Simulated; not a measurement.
# Quasiparticle gap of ZrBrN (layers cut from the bulk crystal)

Wanted: the gap of ZrBrN (layers cut from the bulk crystal) with a many-body correction, and the time that it takes.

Calculated with an electronic-structure code; PBE, then G0W0 on it, plane waves, PAW.

### 1. Starting point

The cell holds 12 atoms: 4 Br, 4 Zr and 4 N. Cell: a = 3.654 Å, b = 3.654 Å, c = 60.600 Å, α = 90.0°, β = 90.0°, γ = 120.0°. It derives from ZrBrN. Regions: layer 1, 6 atoms (2 Br, 2 Zr and 2 N); layer 2, 6 atoms (2 Br, 2 Zr and 2 N). Vacuum lies along c.

Coordinates:

```cif
data_structure
_symmetry_space_group_name_H-M 'P 1'
_symmetry_Int_Tables_number 1
_cell_length_a 3.6541
_cell_length_b 3.6541
_cell_length_c 60.6000
_cell_angle_alpha 90.000
_cell_angle_beta 90.000
_cell_angle_gamma 120.000
_cell_volume 700.76
loop_
_atom_site_label
_atom_site_type_symbol
_atom_site_fract_x
_atom_site_fract_y
_atom_site_fract_z
_atom_site_occupancy
Br1 Br 0.60763 0.39237 0.36216 1
Zr2 Zr 0.94096 0.05904 0.39482 1
N3 N 0.27430 0.72570 0.40198 1
N4 N 0.94096 0.05904 0.43051 1
Zr5 Zr 0.27430 0.72570 0.43767 1
Br6 Br 0.60763 0.39237 0.47033 1
Br7 Br 0.94096 0.05904 0.52967 1
Zr8 Zr 0.27430 0.72570 0.56233 1
N9 N 0.60763 0.39237 0.56949 1
N10 N 0.27430 0.72570 0.59802 1
Zr11 Zr 0.60763 0.39237 0.60518 1
Br12 Br 0.94096 0.05904 0.63784 1
```

The start is a generated structure, not a measured one. At the settings of the band run the largest force is still 0.12 eV/Å. The default PAW set here is soft_2. Its files were made with PBE. The Coulomb interaction is cut off across the vacuum.

### 2. Relaxing the structure

The structure is relaxed first.

This step: DFT, PBE-D3(BJ), plane waves, PAW.

Input file input.yaml:

```yaml
crystal:
  lattice:
    - [3.6541220037, 0.0, 0.0]
    - [-1.827061002, 3.1645624838, 0.0]
    - [0.0, 0.0, 60.6]
  atoms:
    - { symbol: Br, position: [0.60763019, 0.39236981, 0.3621618474] }
    - { symbol: Zr, position: [0.94096353, 0.05903647, 0.3948216232] }
    - { symbol: "N", position: [0.27429686, 0.72570314, 0.4019826448] }
    - { symbol: "N", position: [0.94096353, 0.05903647, 0.4305123169] }
    - { symbol: Zr, position: [0.27429686, 0.72570314, 0.4376733384] }
    - { symbol: Br, position: [0.60763019, 0.39236981, 0.4703331143] }
    - { symbol: Br, position: [0.94096353, 0.05903647, 0.5296668857] }
    - { symbol: Zr, position: [0.27429686, 0.72570314, 0.5623266616] }
    - { symbol: "N", position: [0.60763019, 0.39236981, 0.5694876831] }
    - { symbol: "N", position: [0.27429686, 0.72570314, 0.5980173552] }
    - { symbol: Zr, position: [0.60763019, 0.39236981, 0.6051783768] }
    - { symbol: Br, position: [0.94096353, 0.05903647, 0.6378381526] }
  periodic: [true, true, false]
kpoints:
  mp_grid: { grid: [6, 6, 1] }
hamiltonian:
  xc: pbe
  dispersion: d3bj
scf:
  occupations: { method: fermi_dirac, width: 0.02 }
relax:
  f_tol: 0.01
  max_steps: 100
  cell: {}
```

Launch:

```bash
> dft run input.yaml --threads 4 --pin off --max-ram 17510MiB --backend cpu --events-out ev --progress --plain --runs-dir out
```

Numbers of over 12 decimals in the logs are rounded to 6 here.

What it wrote:

```text
Engine: dft, aarch64-unknown-linux-gnu
Pseudopotentials: kind: paw
Pseudopotential: Br, paw, valence charge 7, recommended cutoff 420 eV (normal), Br.paw
Pseudopotential: Zr, paw, valence charge 12, recommended cutoff 420 eV (normal), Zr.paw
Pseudopotential: N, paw, valence charge 5, recommended cutoff 420 eV (normal), N.paw
Functional definition: PBE
  parameter kappa = 0.804
  parameter beta = 0.066725
  exchange = pbe_x(kappa = kappa, mu = beta*pi^2/3)
  correlation = pbe_c(beta = beta)
Crystal: 12 atoms, lattice volume = 700.760 Å³
Basis set: ecut = 420 eV, 13475 PW (Γ), exchange–correlation on 50×50×864 points (8 copies of the dense FFT grid, shifted against one another)
Bands: 60, of which v1, the nominal top of the filled ones, is band 48 counted from 1 (47 counted from 0)
Symmetry: 12 space group operations
Space group: P-3m1 (ITA 164), of the structure as read, at distance tolerance 8.9e-5 Å
k-points: 7 of 36
Non-local potential: Br, projectors of the file, l = 0: 2, l = 1: 2, l = 2: 2
Non-local potential: Zr, projectors of the file, l = 0: 3, l = 1: 2, l = 2: 2, l = 3: 2
Non-local potential: N, projectors of the file, l = 0: 2, l = 1: 2, l = 2: 1
PAW form: soft (Blöchl's): semilocal exchange-correlation on the pseudo side does not see the compensation charge
PAW one-centre angular grid: Br, 110 points (default); XC on 64 Gauss nodes
PAW one-centre angular grid: Zr, 590 points (default); XC on 64 Gauss nodes
PAW one-centre angular grid: N, 110 points (default); XC on 64 Gauss nodes
Initial density: superposition of atomic densities (neutral atoms: chi_scale 0, normalization atom), corrected by the library's trained network
Initial wavefunctions: pseudopotential atomic-orbital guess
Functional: x = pbe(κ = 0.804, μ = 0.219515), c = pbe(β = 0.066725)
SCF iter   1: F=—  HF=-29427.339386 eV  |F-HF|=—  |Δ(HF+E_count)|=         —  Δρ=1.82e-3  dr2=3.64e-2  ethr=1.77e-3  ⟨swp⟩=13.4  Hψ=2805  notcnv=0  defer=3
preconditioner: auto → Resta (q_TF=auto, 1.959 Å⁻¹)  ε∞=2.5  [insulator: Δε(μ)=1.584 eV  Ē_g=9.083 eV  σ=0.020 eV  W_gap=1.00  n_scr=36 (ndim 8)  ℏωp=11.2 eV  f_vac=0.666  D(μ)=0.00/eV (n_scr^D=0)  ε∞_Penn≈2.5  vacuum switching on, ρ_ref=6.0e-3 e/Å³]
SCF iter   2: F=—  HF=-29427.343230 eV  |F-HF|=—  |Δ(HF+E_count)|=   3.84e-3  Δρ=1.10e-3  dr2=1.50e-2  ethr=3.79e-5  ⟨swp⟩=4.7  Hψ=1046  notcnv=0  defer=42
SCF iter   3: F=—  HF=-29427.343000 eV  |F-HF|=—  |Δ(HF+E_count)|=   2.30e-4  Δρ=6.09e-4  dr2=1.58e-3  ethr=1.56e-5  ⟨swp⟩=2.7  Hψ=663  notcnv=0  defer=42
SCF iter   4: F=—  HF=-29427.345056 eV  |F-HF|=—  |Δ(HF+E_count)|=   2.06e-3  Δρ=2.39e-4  dr2=5.17e-4  ethr=1.65e-6  ⟨swp⟩=3.9  Hψ=994  notcnv=0  defer=42
SCF iter   5: F=—  HF=-29427.345295 eV  |F-HF|=—  |Δ(HF+E_count)|=   2.39e-4  Δρ=6.59e-5  dr2=3.49e-5  ethr=5.39e-7  ⟨swp⟩=2.6  Hψ=625  notcnv=0  defer=42
SCF iter   6: F=—  HF=-29427.345755 eV  |F-HF|=—  |Δ(HF+E_count)|=   4.59e-4  Δρ=2.54e-5  dr2=5.51e-6  ethr=3.64e-8  ⟨swp⟩=3.6  Hψ=926  notcnv=0  defer=42
SCF iter   7: F=—  HF=-29427.345758 eV  |F-HF|=—  |Δ(HF+E_count)|=   3.48e-6  Δρ=7.68e-6  dr2=6.75e-7  ethr=5.74e-9  ⟨swp⟩=3.0  Hψ=768  notcnv=0  defer=42
SCF iter   8: F=-29427.345759 eV  HF=-29427.345759 eV  |F-HF|=1.56e-7  |Δ(HF+E_count)|=   8.60e-7  Δρ=3.56e-6  dr2=9.90e-8  ethr=1.04e-10  ⟨swp⟩=5.3  Hψ=2407  notcnv=0
SCF 1 converged in 8 iterations: F = -29427.345759 eV  dr2 = 9.90e-8
  greatest PAW one-centre occupation: 0.995 electrons in one spin orbital (limit 2), on the Zr atom at site 7 (counted from 0), in its partial waves of l = 0
relax step   1: F+E_penalty+E_count = -29427.34575910 eV  Δ(F+E_penalty+E_count) = +0.000e0 eV  max|allowed force component| = 1.297e-1 eV/Å  Δτ_max = 0.0000 Å  P = -3.079 N/m  Ω = 700.760 Å³  fix = [c, alpha, beta]  reactions: c -0.000 N/m  (8 SCF iters, dr2 threshold 1.00e-7 eV, accepted)
[...]
relax step   2: F+E_penalty+E_count = -29427.37675201 eV  Δ(F+E_penalty+E_count) = -3.099e-2 eV  max|allowed force component| = 1.310e-1 eV/Å  Δτ_max = 0.1484 Å  P = +0.230 N/m  Ω = 692.519 Å³  energy of the carried Pulay correction = +2.823e-3 eV  fix = [c, alpha, beta]  reactions: c +0.000 N/m  (8 SCF iters, dr2 threshold 1.20e-6 eV, accepted)
[...]
relax step   3: F+E_penalty+E_count = -29427.37957842 eV  Δ(F+E_penalty+E_count) = -2.826e-3 eV  max|allowed force component| = 7.495e-2 eV/Å  Δτ_max = 0.0906 Å  P = +0.742 N/m  Ω = 692.054 Å³  energy of the carried Pulay correction = +2.983e-3 eV  fix = [c, alpha, beta]  reactions: c +0.000 N/m  (8 SCF iters, dr2 threshold 1.07e-6 eV, accepted)
[...]
relax step   4: F+E_penalty+E_count = -29427.38068641 eV  Δ(F+E_penalty+E_count) = -1.108e-3 eV  max|allowed force component| = 1.261e-2 eV/Å  Δτ_max = 0.0231 Å  P = -0.012 N/m  Ω = 693.264 Å³  energy of the carried Pulay correction = +2.566e-3 eV  fix = [c, alpha, beta]  reactions: c -0.000 N/m  (7 SCF iters, dr2 threshold 3.51e-7 eV, accepted)
[...]
relax step   5: F+E_penalty+E_count = -29427.38067707 eV  Δ(F+E_penalty+E_count) = +9.346e-6 eV  max|allowed force component| = 4.590e-3 eV/Å  Δτ_max = 0.0056 Å  P = -0.012 N/m  Ω = 693.337 Å³  energy of the carried Pulay correction = +2.541e-3 eV  fix = [c, alpha, beta]  reactions: c -0.000 N/m  (7 SCF iters, dr2 threshold 9.93e-9 eV, accepted)
[...]
relax step   6: F+E_penalty+E_count = -29427.37832034 eV  Δ(F+E_penalty+E_count) = +2.357e-3 eV  max|allowed force component| = 4.629e-3 eV/Å  Δτ_max = 0.0000 Å  P = -0.042 N/m  Ω = 693.337 Å³  fix = [c, alpha, beta]  reactions: c -0.000 N/m  stress off target by 4.24e-2 N/m on what of the cell is left free  SCF on the basis re-selected at this cell (its energy is not comparable with the rows above)  (7 SCF iters)
basis re-selected at this cell: Δ(F+E_penalty+E_count) = +2.357e-3 eV, ΔP = -0.030 N/m vs the last step (what re-selecting the basis moved, of the pressure what is left beyond the Pulay correction that the steps carried, after the strain that the cell walked since its last selection, with what the two solves' SCF thresholds leave and, on support functions, any second-order correction that the steps lacked; it is no m [...]
SCF converged after 7 iterations
Free energy (F): -29427.378320 eV
Harris-Foulkes:  -29427.378320 eV  (|F-HF|=6.29e-10)
Internal energy: -29427.378320 eV  (E = F + TS)
E sigma→0 (E₀):  -29427.378320 eV
Fermi energy:    -5.406846 eV
--- Per-component energies (eV) ---
  E_band       = -1954.271195
  E_kinetic    = 2399.054623
  E_local      = -665218.340828  (includes V_loc(G=0)·N_el)
  E_nonlocal   = 773.870830
  E_hartree    = 331012.068317
  E_xc         = -1952.955541
  E_vxc        = -1493.992412  (∫ρ·V_xc dr)
  E_paw        = -21307.865180  (= ΣΔE_a)
  E_vpaw       = -438.998403  (= ΣTr[D̂ρ^β])
  E_aug_tail   = 0.000495  (compensation charges beyond the density's cutoff)
  E_ewald      = 324870.326446
  E_disp       = -3.537482  (pairwise vdW)
  E_smearing   = -0.000000  (= −TS)
  E_closure    = 0.000000  (closes the sum)
  Σ components = -29427.378320   (vs F -29427.378320, Δ=0.00e0)
--- Forces (eV/Å), atoms counted from 1 ---
  atom   1  Br     0.00000000     0.00000000    -0.00003254
  atom   2  Zr     0.00000000     0.00000000    -0.00205398
  atom   3  N     -0.00000000    -0.00000000     0.00037414
  atom   4  N     -0.00000000     0.00000000    -0.00199582
  atom   5  Zr    -0.00000000    -0.00000000     0.00097546
  atom   6  Br    -0.00000000    -0.00000000     0.00462903
  atom   7  Br     0.00000000     0.00000000    -0.00462903
  atom   8  Zr     0.00000000     0.00000000    -0.00097546
  atom   9  N      0.00000000    -0.00000000     0.00199582
  atom  10  N      0.00000000     0.00000000    -0.00037414
  atom  11  Zr     0.00000000    -0.00000000     0.00205398
  atom  12  Br    -0.00000000    -0.00000000     0.00003254
  max |Σ_I F_I| component: 1.48e-16 eV/Å
--- 2D stress c σ (N/m, compression-positive) ---
       -0.042435       0.000000       0.000000
        0.000000      -0.042435      -0.000000
        0.000000      -0.000000      -0.000000
  P = ½ c Tr σ = -0.0424 N/m
--- Relaxed structure (5 steps of the walk, 5 accepted, 1 SCFs on fresh bases) ---
  F+E_penalty+E_count = -29427.37832034 eV   max|allowed force component| = 4.629e-3 eV/Å   (the final SCF, on the basis selected at the relaxed cell)
  cell:  # Å, volume = 693.3373 Å³
    - [3.634717, 8.614274292204431e-11, 0]
    - [-1.817359, 3.147758, 0]
    - [0, 0, 60.6]
  atoms:
    - { symbol: Br, position: [0.607630, 0.392370, 0.365342] }
    - { symbol: Zr, position: [0.940964, 0.059036, 0.398086] }
    - { symbol: N, position: [0.274297, 0.725703, 0.405215] }
    - { symbol: N, position: [0.940964, 0.059036, 0.433819] }
    - { symbol: Zr, position: [0.274297, 0.725703, 0.440945] }
    - { symbol: Br, position: [0.607630, 0.392370, 0.473577] }
    - { symbol: Br, position: [0.940964, 0.059036, 0.526423] }
    - { symbol: Zr, position: [0.274297, 0.725703, 0.559055] }
    - { symbol: N, position: [0.607630, 0.392370, 0.566181] }
    - { symbol: N, position: [0.274297, 0.725703, 0.594785] }
    - { symbol: Zr, position: [0.607630, 0.392370, 0.601914] }
    - { symbol: Br, position: [0.940964, 0.059036, 0.634658] }
```

Wall time 31 s (4 threads of Arm Neoverse V1, shared host); peak memory 1.5 GiB.

Relaxation path:

| step | energy less that of the first step (eV) | largest force component (eV/Å) | volume (Å³) |
| --- | --- | --- | --- |
| 1 | 0.0000 | 0.1297 | 700.76 |
| 2 | -0.0310 | 0.1310 | 692.52 |
| 3 | -0.0338 | 0.0749 | 692.05 |
| 4 | -0.0349 | 0.0126 | 693.26 |
| 5 | -0.0349 | 0.0046 | 693.34 |
| 6* | -0.0326 | 0.0046 | 693.34 |

Relaxation steps marked * repeat the geometry before them on a plane-wave basis chosen anew for their cell, so energy and pressure can jump there.

The run keeps the 12 symmetry operations that it works with, so distortions that break them were not tested.

| cell as run | before | after | change |
| --- | --- | --- | --- |
| a (Å) | 3.654 | 3.635 | -0.5 % |
| b (Å) | 3.654 | 3.635 | -0.5 % |

The atoms that moved most (Å, along periodic axes as changes of fractional coordinates times the final cell, across vacuum about the mean position):

| atom | dx | dy | dz | length |
| --- | --- | --- | --- | --- |
| N9 | 0.000 | 0.000 | -0.200 | 0.200 |
| N4 | 0.000 | 0.000 | 0.200 | 0.200 |
| Zr8 | 0.000 | 0.000 | -0.198 | 0.198 |
| Zr5 | 0.000 | 0.000 | 0.198 | 0.198 |
| Zr2 | 0.000 | 0.000 | 0.198 | 0.198 |
| Zr11 | 0.000 | 0.000 | -0.198 | 0.198 |
| Br6 | 0.000 | 0.000 | 0.197 | 0.197 |
| Br7 | 0.000 | 0.000 | -0.197 | 0.197 |

### 3. The PBE band structure

Levels along a band path and on the mesh show where this functional puts the band edges.

This step: DFT, PBE, plane waves, PAW.

The cell differs from the one that the last finished run ended in (c 60.600 → 55.800 Å).

Input file input.yaml:

```yaml
crystal:
  lattice:
    - [3.6347174563, 1.0e-10, 0.0]
    - [-1.8173587282, 3.1477576527, 0.0]
    - [0.0, 0.0, 55.8]
  atoms:
    - { symbol: Br, position: [0.6076301933, 0.3923698067, 0.3537581627] }
    - { symbol: Zr, position: [0.9409635267, 0.0590364733, 0.3893191764] }
    - { symbol: "N", position: [0.27429686, 0.72570314, 0.3970619438] }
    - { symbol: "N", position: [0.9409635267, 0.0590364733, 0.4281255947] }
    - { symbol: Zr, position: [0.27429686, 0.72570314, 0.4358653551] }
    - { symbol: Br, position: [0.6076301933, 0.3923698067, 0.471304334] }
    - { symbol: Br, position: [0.9409635267, 0.0590364733, 0.528695666] }
    - { symbol: Zr, position: [0.27429686, 0.72570314, 0.5641346449] }
    - { symbol: "N", position: [0.6076301933, 0.3923698067, 0.5718744053] }
    - { symbol: "N", position: [0.27429686, 0.72570314, 0.6029380562] }
    - { symbol: Zr, position: [0.6076301933, 0.3923698067, 0.6106808236] }
    - { symbol: Br, position: [0.9409635267, 0.0590364733, 0.6462418373] }
  periodic: [true, true, false]
kpoints:
  mp_grid: { grid: [6, 6, 1] }
  band_path:
    path:
      - [0, 0, 0]
      - [0.5, 0, 0]
      - [0.3333333333333, 0.3333333333333, 0]
      - [0, 0, 0]
    npoints: 10
hamiltonian:
  xc: pbe
scf:
  occupations: { method: fermi_dirac, width: 0.02 }
  n_extra_bands: 8
output:
  eigenvalues: true
  forces: true
  stress: true
  write_density: true
  write_potential: true
  elf: true
  volumetric_format: npy
```

What it wrote:

```text
[...]
Crystal: 12 atoms, lattice volume = 638.420 Å³
Basis set: ecut = 420 eV, 12295 PW (Γ), exchange–correlation on 50×50×750 points (8 copies of the dense FFT grid, shifted against one another)
Bands: 56, of which v1, the nominal top of the filled ones, is band 48 counted from 1 (47 counted from 0)
Symmetry: 12 space group operations
[...]
k-points: 7 of 36
[...]
SCF iter   1: F=—  HF=-29423.834468 eV  |F-HF|=—  |Δ(HF+E_count)|=         —  Δρ=1.86e-3  dr2=4.06e-2  ethr=1.77e-3  ⟨swp⟩=13.1  Hψ=2568  notcnv=0
[...]
SCF iter   9: F=-29423.840743 eV  HF=-29423.840743 eV  |F-HF|=3.79e-9  |Δ(HF+E_count)|=   1.92e-7  Δρ=1.50e-6  dr2=1.92e-8  ethr=1.04e-10  ⟨swp⟩=27.3  Hψ=4743  notcnv=0
SCF 1 converged in 9 iterations: F = -29423.840743 eV  dr2 = 1.92e-8
[...]
NSCF: frozen V_eff on 31 k-points
SCF converged after 9 iterations
Free energy (F): -29423.840743 eV
[...]
Internal energy: -29423.840743 eV  (E = F + TS)
E sigma→0 (E₀):  -29423.840743 eV
Fermi energy:    -5.406923 eV
[...]
--- Forces (eV/Å), atoms counted from 1 ---
  atom   1  Br    -0.00000000    -0.00000000    -0.12202350
  atom   2  Zr    -0.00000000    -0.00000000    -0.08999044
  atom   3  N      0.00000000     0.00000000    -0.02041002
  atom   4  N     -0.00000000    -0.00000000     0.01195001
  atom   5  Zr     0.00000000     0.00000000     0.03414146
  atom   6  Br     0.00000000     0.00000000     0.03092083
  atom   7  Br     0.00000000    -0.00000000    -0.03092083
  atom   8  Zr    -0.00000000    -0.00000000    -0.03414146
  atom   9  N      0.00000000     0.00000000    -0.01195001
  atom  10  N     -0.00000000    -0.00000000     0.02041002
  atom  11  Zr     0.00000000     0.00000000     0.08999044
  atom  12  Br     0.00000000     0.00000000     0.12202350
  max |Σ_I F_I| component: 1.06e-16 eV/Å
--- 2D stress c σ (N/m, compression-positive) ---
        5.143773       0.000000       0.000000
        0.000000       5.143773       0.000000
        0.000000       0.000000       0.000000
  P = ½ c Tr σ = 5.1438 N/m
--- Band table (eV; the first three rows and the last of 7) ---
  k-point 0: bands = [... 44 lower, -6.7748, -6.7748, -6.3876, -6.1727, -3.5839, -3.5839, -3.5821, -3.5821, ... 4 higher]
  k-point 1: bands = [... 44 lower, -7.0350, -6.9795, -6.4427, -6.4039, -3.3983, -3.3888, -3.3078, -3.2580, ... 4 higher]
  k-point 2: bands = [... 44 lower, -7.3938, -7.3361, -6.9638, -6.8934, -3.1206, -3.0961, -2.8518, -2.7597, ... 4 higher]
  k-point 6: bands = [... 44 lower, -7.7348, -7.7348, -6.6590, -6.6590, -4.6134, -4.6134, -3.5066, -3.5066, ... 4 higher]
```

Wall time 16 s (4 threads); peak memory 1.5 GiB.

In the SCF lines HF is the Harris–Foulkes energy and dr2 the Hartree energy of the density residual, in eV; the loop may stop once dr2 is under the threshold and the program's other checks hold. Hψ counts applications of the Hamiltonian.

Numbers from this step:

```yaml
filled_bands: 48
gap: 1.559 eV
valence_top_at: Γ
conduction_bottom_at: K
least_direct_gap: 2.046 eV
cell_height: 55.80 Å
thickness_between_outer_atoms: 16.32 Å
ionisation_potential_top_face: 6.173 eV
electron_affinity_top_face: 4.613 eV
```

Over mesh and path the gap is 1.559 eV, from k = Γ to k = (0.333, 0.333, 0.000). The least direct gap found is 2.046 eV, at k = (0.333, 0.333, 0.000).

The electronic bands at the labelled points (eV, zero at the top of the highest nominally filled band):

| point | band 45 | band 46 | band 47 | band 48 | band 49 | band 50 | band 51 | band 52 |
| --- | --- | --- | --- | --- | --- | --- | --- | --- |
| Γ | -0.60 | -0.60 | -0.21 | 0.00 | 2.59 | 2.59 | 2.59 | 2.59 |
| halfway | -1.07 | -1.01 | -0.55 | -0.51 | 2.91 | 2.93 | 3.07 | 3.17 |
| M | -1.08 | -1.08 | -0.99 | -0.90 | 3.04 | 3.06 | 3.23 | 3.24 |
| halfway | -1.17 | -1.08 | -0.72 | -0.71 | 2.04 | 2.04 | 3.08 | 3.12 |
| K | -1.56 | -1.56 | -0.49 | -0.49 | 1.56 | 1.56 | 2.67 | 2.67 |
| halfway | -1.32 | -1.23 | -0.60 | -0.53 | 2.77 | 2.82 | 3.38 | 3.43 |
| Γ | -0.60 | -0.60 | -0.21 | 0.00 | 2.59 | 2.59 | 2.59 | 2.59 |

Electrostatic potential energy in the ca plane at fractional y = 0.059, with atoms of Zr and N and Br within 0.2 Å of it. With pseudopotentials it is smooth inside the atoms' cores, unlike the true potential.

Values in eV, 5 rows by 16 columns, each cell a mean:
```
  0   0   0   0   0  -1  -6 -51 -53 -24 -41  -2  -1  -1  -5 -60
  0   0   0   0   0  -2  -5 -17 -18  -6 -10  -5  -3  -1  -2 -15
  0   0   0   0  -1  -5  -6  -4  -5  -6 -15  -9  -8  -3  -1  -2
  0   0   0   0   0  -3  -5 -10 -10  -5 -10  -6  -5  -2  -1  -6
  0   0   0   0   0  -1  -6 -42 -44 -16 -28  -3  -1  -1  -4 -49
```
Columns run along c (16.0 Å, from fractional 0.25 to 0.54 of the cell; values clipped at the 3rd and 97th percentile), rows up along a (3.6 Å). Atoms in or near the plane, at fractional coordinates: Zr at (0.39, 0.94), N at (0.43, 0.94), Br at (0.53, 0.94).

ELF in the ca plane at fractional y = 0.059, with atoms of Zr and N and Br within 0.2 Å of it. It is the smooth field of the valence electrons, not physical close to the nuclei.

Values, 5 rows by 16 columns, each cell a mean:
```
0.56 0.43 0.05 0.03 0.42 0.56 0.51 0.39 0.06 0.05 0.10 0.68 0.26 0.81 0.35 0.02
0.49 0.18 0.46 0.35 0.18 0.76 0.72 0.17 0.16 0.14 0.13 0.40 0.80 0.66 0.17 0.01
0.16 0.21 0.80 0.69 0.06 0.15 0.16 0.13 0.26 0.21 0.24 0.09 0.20 0.09 0.01 0.00
0.28 0.16 0.64 0.52 0.11 0.58 0.54 0.13 0.20 0.17 0.16 0.26 0.64 0.46 0.09 0.00
0.70 0.36 0.11 0.07 0.36 0.69 0.65 0.33 0.08 0.07 0.10 0.63 0.51 0.82 0.31 0.02
```
Columns run along c (16.0 Å, from fractional 0.42 to 0.71 of the cell), rows up along a (3.6 Å). Atoms in or near the plane, at fractional coordinates: N at (0.43, 0.94), Br at (0.53, 0.94), Br at (0.65, 0.94).

(Part 1 of 2 ends here.)

[Paths, hosts, dates, memory and timing lines, banners, echoed tables and standing remarks are left out of the program output.]

[Logs are printed without paths, hosts, clocks, repeated set-up lines and the standing remarks that a program may print on its own settings, such as how far it seeks lower states.]

[Runs of the session that timed out or met a known fault of the program may be left out.]

[Cells called generated may have been cut or substituted from an entry of the Crystallography Open Database or the Materials Project.]

[Hosts, paths, dates, database ids (printed as entryN), source tags and the programs' standing remarks are cut or masked in the printed files.]
